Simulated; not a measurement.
# Changed inputs in constrained RPA: CsNdS2 (R-3m)

Aim: hold the target of a cRPA run on CsNdS2 (R-3m) and move one thing at a time.

Program: an electronic-structure code. Level of theory: constrained RPA on LDA, plane waves, PAW. Results are calculated unless marked as measured.

## (1) Set-up

Symmetry: R-3m, No. 166, trigonal system. The conventional cell has a = 4.232 Å, b = 4.232 Å, c = 24.343 Å, α = 90.00°, β = 90.00°, γ = 120.00°. Cs has 6 S at 3.52 Å nearest. Nearest to Nd lie 6 S at 2.88 Å. S has 3 Nd at 2.88 Å and 3 Cs at 3.52 Å nearest. Farther neighbours and most contacts between anions are not listed.

The cell and positions are those that the Materials Project relaxed with its own functionals (PBE, PBE+U or r2SCAN), kept fixed. Spin-orbit coupling is left out unless a step names it. The default PAW set here is soft_2. Its files were made with PBE.

## (2) Base: Nd f, bands v2 to c5, 4×4×4 mesh, medium accuracy

Constrained RPA screens the interaction with every transition except those inside the target bands, which a later many-body model would treat itself.

File input.yaml:

```yaml
crystal:
  lattice:
    - [-6.679785, -3.68724486, 3.68724486]
    - [-3.68724486, -6.679785, 3.68724486]
    - [-3.68724486, -3.68724486, 6.679785]
  atoms:
    - { symbol: Cs, position: [0.0, 0.0, 0.0] }
    - { symbol: Nd, position: [0.5, 0.5, 0.5] }
    - { symbol: S, position: [0.77102832, 0.77102832, 0.77102832] }
    - { symbol: S, position: [0.22897168, 0.22897168, 0.22897168] }
kpoints:
  mp_grid: { grid: [8, 8, 8] }
hamiltonian:
  xc: lda
scf:
  occupations: { method: gaussian, width: 0.08 }
  n_extra_bands: 21
  max_iter: 150
output:
  crpa:
    kmesh: [4, 4, 4]
    target_bands: [v2, c5]
    projections: [{ species: Nd, l: f, shell: 4 }]
  local_orbitals:
    kmesh: [8, 8, 8]
    orbitals: [{ species: Nd, l: f, shell: 4 }]
    window: { bands: [v2, c5] }
    seedname: lo
```

On the command line:

```sh
$ dft run input.yaml --threads 4 --pin off --max-ram 9216MiB --backend cpu --events-out ev --progress --plain --runs-dir out
```

Numbers of over 12 decimals in the logs are rounded to 6 here.

Log:

```text
Nd: projections on atomic orbitals take those of the free atom [Kr 4d10] 4f4 5s2 5p6 5d0 6s2, of charge +0.00 (hamiltonian.pseudopotentials.projection_atoms); the dataset's partial waves leave at most 1.1e-3 of an orbital's norm unspanned inside its sphere
scf.n_extra_bands = 21 over 18 filled bands (N_el = 35.0): the run solves 39 bands
Engine: dft, aarch64-unknown-linux-gnu
Pseudopotentials: kind: paw
Pseudopotential: Cs, paw, valence charge 9, recommended cutoff 420 eV (normal), Cs.paw
Pseudopotential: Nd, paw, valence charge 14, recommended cutoff 420 eV (normal), Nd.paw
Pseudopotential: S, paw, valence charge 6, recommended cutoff 420 eV (normal), S.paw
Functional definition: SPW92
  exchange = slater_x
  correlation = pw_c
Crystal: 4 atoms, lattice volume = 125.860 Å³
Basis set: ecut = 420 eV, 2439 PW (Γ)
Bands: 39, of which v1, the nominal top of the filled ones, is band 18 counted from 1 (17 counted from 0)
Symmetry: 12 space group operations
Space group: R-3m (ITA 166), of the structure as read, at distance tolerance 5.0e-5 Å
k-points: 65 of 512
Non-local potential: Cs, projectors of the file, l = 0: 3, l = 1: 2, l = 2: 2, l = 3: 2
Non-local potential: Nd, projectors of the file, l = 0: 3, l = 1: 2, l = 2: 2, l = 3: 3
Non-local potential: S, projectors of the file, l = 0: 2, l = 1: 2, l = 2: 2
PAW form: soft (Blöchl's): semilocal exchange-correlation on the pseudo side does not see the compensation charge
PAW frozen core: Cs, regenerated for the run's functional, and the local potential with it (the file was generated under x = pbe(κ = 0.804, μ = 0.219515), c = pbe(β = 0.066725))
PAW frozen core: Nd, regenerated for the run's functional, and the local potential with it (the file was generated under x = pbe(κ = 0.804, μ = 0.219515), c = pbe(β = 0.066725))
PAW frozen core: S, regenerated for the run's functional, and the local potential with it (the file was generated under x = pbe(κ = 0.804, μ = 0.219515), c = pbe(β = 0.066725))
PAW one-centre angular grid: Cs, 194 points (default); XC on 64 Gauss nodes
PAW one-centre angular grid: Nd, 590 points (default); XC on 64 Gauss nodes
PAW one-centre angular grid: S, 110 points (default); XC on 64 Gauss nodes
Initial density: superposition of atomic densities (neutral atoms: chi_scale 0, normalization atom), corrected by the library's trained network
Initial wavefunctions: pseudopotential atomic-orbital guess
Functional: x = slater, c = lda
SCF iter   1: F=—  HF=-14393.312540 eV  |F-HF|=—  |Δ(HF+E_count)|=         —  Δρ=1.03e-2  dr2=1.78e-1  ethr=1.77e-3  ⟨swp⟩=5.4  Hψ=11820  notcnv=0  defer=415
preconditioner: auto → LDOS  [metal: Δε(μ)=0.001 eV  Ē_g=12.184 eV  σ=0.080 eV  W_gap=0.01  n_scr=28 (ndim 8)  ℏωp=18.4 eV  f_vac=0.018  D(μ)=49.69/eV (n_scr^D=1292)  β→1.0]
[...]
SCF 1 converged in 14 iterations: F = -14393.285756 eV  dr2 = 4.69e-9
[...]
NSCF: frozen V_eff on 68 k-points
NSCF: frozen V_eff on 13 k-points
[...]
cRPA screening: q 1/64
cRPA screening: q 2/64
cRPA screening: q 8/64 (q-point 3)
cRPA screening: q 11/64 (q-point 6)
cRPA screening: q 17/64 (q-point 7)
cRPA screening: q 29/64 (q-point 8)
cRPA screening: q 35/64 (q-point 11)
cRPA screening: q 38/64 (q-point 22)
cRPA screening: q 40/64 (q-point 23)
cRPA screening: q 46/64 (q-point 24)
cRPA screening: q 52/64 (q-point 27)
cRPA screening: q 58/64 (q-point 28)
cRPA screening: q 64/64 (q-point 43)
SCF converged after 14 iterations
Free energy (F): -14393.285756 eV
Harris-Foulkes:  -14393.285756 eV  (|F-HF|=3.88e-9)
Internal energy: -14393.124335 eV  (E = F + TS)
E sigma→0 (E₀):  -14393.205046 eV
Entropy (-TS):   -0.161421 eV (-40.355 meV/atom)
Fermi energy:    7.308633 eV
--- Per-component energies (eV) ---
  E_band       = -107.431774
  E_kinetic    = 717.863341
  E_local      = -1663.511977  (includes V_loc(G=0)·N_el)
  E_nonlocal   = 140.080996
  E_hartree    = 652.315386
  E_xc         = -589.540648
  E_vxc        = -546.012564  (∫ρ·V_xc dr)
  E_paw        = -11655.199781  (= ΣΔE_a)
  E_vpaw       = -60.482576  (= ΣTr[D̂ρ^β])
  E_aug_tail   = 0.000002  (compensation charges beyond the density's cutoff)
  E_ewald      = -1996.420014
  E_core_change = 1.288361  (= ΣΔE_core)
  E_smearing   = -0.161421  (= −TS)
  E_closure    = -0.000000  (closes the sum)
  Σ components = -14393.285756   (vs F -14393.285756, Δ=0.00e0)
--- Band table (eV; the first three rows and the last of 65) ---
  k-point 0: bands = [... 14 lower, 5.5431, 5.5431, 7.2984, 7.3534, 7.3534, 7.4355, 7.7534, 7.7765, ... 17 higher]
  k-point 1: bands = [... 14 lower, 5.4190, 5.4669, 7.3037, 7.3512, 7.3513, 7.4244, 7.5912, 7.6871, ... 17 higher]
  k-point 2: bands = [... 14 lower, 5.3113, 5.4084, 7.3105, 7.3359, 7.3509, 7.3909, 7.4313, 7.5675, ... 17 higher]
  k-point 64: bands = [... 14 lower, 5.4718, 5.4718, 7.2814, 7.3515, 7.3515, 7.4355, 7.5910, 7.7409, ... 17 higher]
--- cRPA (band scheme, projected local orbitals): target bands 17..23 (1-based), 7 Wannier function(s), 4×4×4 mesh, 46 bands' worth read of 51 solved, ecut_chi 136.0 eV, v(q+G=0) probe_charge, pair densities all_electron ---
  χ-basis size per q: N_G = 423..460
  window electrons = 3.0000, filled by tetrahedron_uncorrected; constrained ε̄⁻¹(q = 0, 0) head = 0.196647; min gauge Gram eig = 0.7763
  Kanamori averages over each shell's own Wannier functions (sites counted from 0, functions from 1):
    Site 1, 4F, 7 of 7 f orbitals (Wannier functions 1, 2, 3, 4, 5, 6, 7; wannier90's mr 1, 2, 3, 4, 5, 6, 7):
      screened: U = 4.3007 eV, U' = 3.2428 eV, J = 0.5108 eV
      screened f-shell averages: U_bar = F0 = 3.3939 eV, J_bar = 0.6619 eV
      screened, to within: U = 7.3e-3 eV, U' = 7.3e-3 eV, J = 8.2e-4 eV
      screened f-shell averages, to within: U_bar = 5.8e-3 eV, J_bar = 1.1e-3 eV
      bare: V = 24.6694 eV, V' = 23.2458 eV, J = 0.6617 eV
      bare f-shell averages: V_bar = F0 = 23.4492 eV, J_bar = 0.8650 eV
  Hermiticity witness max|P − P†| over intra, direct and exchange elements: 2.49e-14 eV (screened), 3.55e-15 eV (bare)
  Reality witness max|Im| over intra, direct and exchange elements: 5.15e-14 eV (screened), 2.68e-17 eV (bare)
```

It took 15 min on 4 threads of Arm Neoverse V1, shared host; peak memory 1.6 GiB; 57 min of CPU time.

This step gave:

| Item | Value |
| --- | --- |
| U | 4.301 eV |
| U prime (inter-orbital) | 3.243 eV |
| J | 0.5108 eV |
| bare V | 24.67 eV |
| bare J | 0.6617 eV |
| stated bound on U | 0.007208 eV |
| U over bare V | 0.1743 |
| electrons in the window | 3.000 |
| head of the constrained inverse dielectric matrix | 0.1966 |
| least eigenvalue of the projection's overlap | 0.7763 |
| target functions | 7 |
| bands in the sums | 46 |
| r.m.s. miss of the model bands | 0.001425 eV |
| width of the target bands | 0.4951 eV |
| weight of the projected orbitals in the window | 0.9431 |

On the Nd f shell, screening brings the on-site interaction from 24.7 eV down to U = 4.30 eV.

## (3) Changed: 2×2×2 mesh

Changes to input.yaml since step 2:

```diff
@@ -20,9 +20,4 @@
   crpa:
-    kmesh: [4, 4, 4]
+    kmesh: [2, 2, 2]
     target_bands: [v2, c5]
     projections: [{ species: Nd, l: f, shell: 4 }]
-  local_orbitals:
-    kmesh: [8, 8, 8]
-    orbitals: [{ species: Nd, l: f, shell: 4 }]
-    window: { bands: [v2, c5] }
-    seedname: lo
```

Log:

```text
[...]
Crystal: 4 atoms, lattice volume = 125.860 Å³
Basis set: ecut = 420 eV, 2439 PW (Γ)
Bands: 39, of which v1, the nominal top of the filled ones, is band 18 counted from 1 (17 counted from 0)
[... 1 set-up line as in the run before ...]
[...]
k-points: 65 of 512
[...]
SCF iter   1: F=—  HF=-14393.312540 eV  |F-HF|=—  |Δ(HF+E_count)|=         —  Δρ=1.03e-2  dr2=1.78e-1  ethr=1.77e-3  ⟨swp⟩=5.4  Hψ=11820  notcnv=0  defer=415
[...]
SCF iter  14: F=-14393.285756 eV  HF=-14393.285756 eV  |F-HF|=3.88e-9  |Δ(HF+E_count)|=   2.10e-8  Δρ=2.52e-6  dr2=4.69e-9  ethr=2.86e-10  ⟨swp⟩=10.1  Hψ=11425  notcnv=0
SCF 1 converged in 14 iterations: F = -14393.285756 eV  dr2 = 4.69e-9
[...]
NSCF: frozen V_eff on 4 k-points
[...]
cRPA screening: q 1/8
cRPA screening: q 2/8
cRPA screening: q 5/8 (q-point 4)
cRPA screening: q 8/8
SCF converged after 14 iterations
Free energy (F): -14393.285756 eV
[...]
Internal energy: -14393.124335 eV  (E = F + TS)
E sigma→0 (E₀):  -14393.205046 eV
Entropy (-TS):   -0.161421 eV (-40.355 meV/atom)
Fermi energy:    7.308633 eV
[...]
--- Band table (eV; the first three rows and the last of 65) ---
  k-point 0: bands = [... 14 lower, 5.5431, 5.5431, 7.2984, 7.3534, 7.3534, 7.4355, 7.7534, 7.7765, ... 17 higher]
  k-point 1: bands = [... 14 lower, 5.4190, 5.4669, 7.3037, 7.3512, 7.3513, 7.4244, 7.5912, 7.6871, ... 17 higher]
  k-point 2: bands = [... 14 lower, 5.3113, 5.4084, 7.3105, 7.3359, 7.3509, 7.3909, 7.4313, 7.5675, ... 17 higher]
  k-point 64: bands = [... 14 lower, 5.4718, 5.4718, 7.2814, 7.3515, 7.3515, 7.4355, 7.5910, 7.7409, ... 17 higher]
[...]
χ-basis size per q: N_G = 423..448
[...]
screened: U = 4.3603 eV, U' = 3.3031 eV, J = 0.5087 eV
      screened f-shell averages: U_bar = F0 = 3.4541 eV, J_bar = 0.6597 eV
      screened, to within: U = 6.4e-3 eV, U' = 6.4e-3 eV, J = 8.1e-4 eV
      screened f-shell averages, to within: U_bar = 4.9e-3 eV, J_bar = 1.1e-3 eV
      bare: V = 24.7905 eV, V' = 23.3610 eV, J = 0.6640 eV
      bare f-shell averages: V_bar = F0 = 23.5652 eV, J_bar = 0.8682 eV
[...]
```

The job ended after 60 s (4 threads; peak memory 1.4 GiB).

Numbers from this step:

- U: 4.360 eV
- U prime (inter-orbital): 3.303 eV
- J: 0.5087 eV
- bare V: 24.79 eV
- bare J: 0.6640 eV
- stated bound on U: 0.006329 eV
- U over bare V: 0.1759
- electrons in the window: 3.000
- head of the constrained inverse dielectric matrix: 0.1837
- least eigenvalue of the projection's overlap: 0.7763
- target functions: 7
- bands in the sums: 46
- width of the target bands: 0.4951 eV
- weight of the projected orbitals in the window: 0.9431

On the Nd f shell, screening brings the on-site interaction from 24.8 eV down to U = 4.36 eV.

## (4) Changed: a window that cuts the target bands

Changes to input.yaml since step 3:

```diff
@@ -20,4 +20,4 @@
   crpa:
-    kmesh: [2, 2, 2]
-    target_bands: [v2, c5]
+    kmesh: [4, 4, 4]
+    target_bands: [v1, c6]
     projections: [{ species: Nd, l: f, shell: 4 }]
```

Log:

```text
Nd: projections on atomic orbitals take those of the free atom [Kr 4d10] 4f4 5s2 5p6 5d0 6s2, of charge +0.00 (hamiltonian.pseudopotentials.projection_atoms); the dataset's partial waves leave at most 1.1e-3 of an orbital's norm unspanned inside its sphere
scf.n_extra_bands = 21 over 18 filled bands (N_el = 35.0): the run solves 39 bands
[... 2 set-up lines as in the run before ...]
[...]
k-point 2: bands = [... 14 lower, 5.3113, 5.4084, 7.3105, 7.3359, 7.3509, 7.3909, 7.4313, 7.5675, ... 17 higher]
  k-point 64: bands = [... 14 lower, 5.4718, 5.4718, 7.2814, 7.3515, 7.3515, 7.4355, 7.5910, 7.7409, ... 17 higher]
Error: cRPA refused: cRPA: at k-index 0 (counted from 0) a combination of the orbitals of output.crpa.projections has almost no weight in output.crpa.target_bands (least eigenvalue of their Gram matrix 6.78e-17, under 1e-3); select orbitals that those bands are made of
[key lines of the parts left out:]
SCF converged after 14 iterations
Free energy (F): -14393.285756 eV
Fermi energy:    7.308633 eV
```

Run time: 8.7 s. Hardware: 4 threads; peak memory 0.77 GiB.

The self-consistent loop converged; the step after it was not made. The program's words: cRPA refused: cRPA: at k-index 0 (counted from 0) a combination of the orbitals of output.crpa.projections has almost no weight in output.crpa.target_bands (least eigenvalue of their Gram matrix 6.78e-17, under 1e-3); select orbitals that those bands are made of

The fault put into this input: a window that cuts the target bands.

## (5) Side by side

Times are wall times on 4 threads of Arm Neoverse V1, shared host, good to a factor of about two.

```csv
run,bare V (eV),U (eV),J (eV),bound on U (eV),width (eV),time
target window,24.67,4.301,0.511,0.0072,0.50,15 min
2×2×2 mesh,24.79,4.360,0.509,0.0063,0.50,60 s
```

## (6) What came out

```
target window : U 4.30 eV, J 0.51 eV
2×2×2 mesh    : U 4.36 eV, J 0.51 eV
```

2×2×2 mesh moves U by +0.06 eV at 0.066 times the time. The printed bound covers the solver alone, not the mesh, and no denser mesh than the base was run. The parent state is non-magnetic and the interaction static (zero frequency); U depends on the window and the orbitals, so it belongs to this model alone.

[Paths, hosts, dates, memory and timing lines, banners, echoed tables and standing remarks are left out of the program output.]

[Logs are printed without paths, hosts, clocks, repeated set-up lines and the standing remarks that a program may print on its own settings, such as how far it seeks lower states.]

[Runs of the session that timed out or met a known fault of the program may be left out.]

[Hosts, paths, dates, database ids (printed as entryN), source tags and the programs' standing remarks are cut or masked in the printed files.]
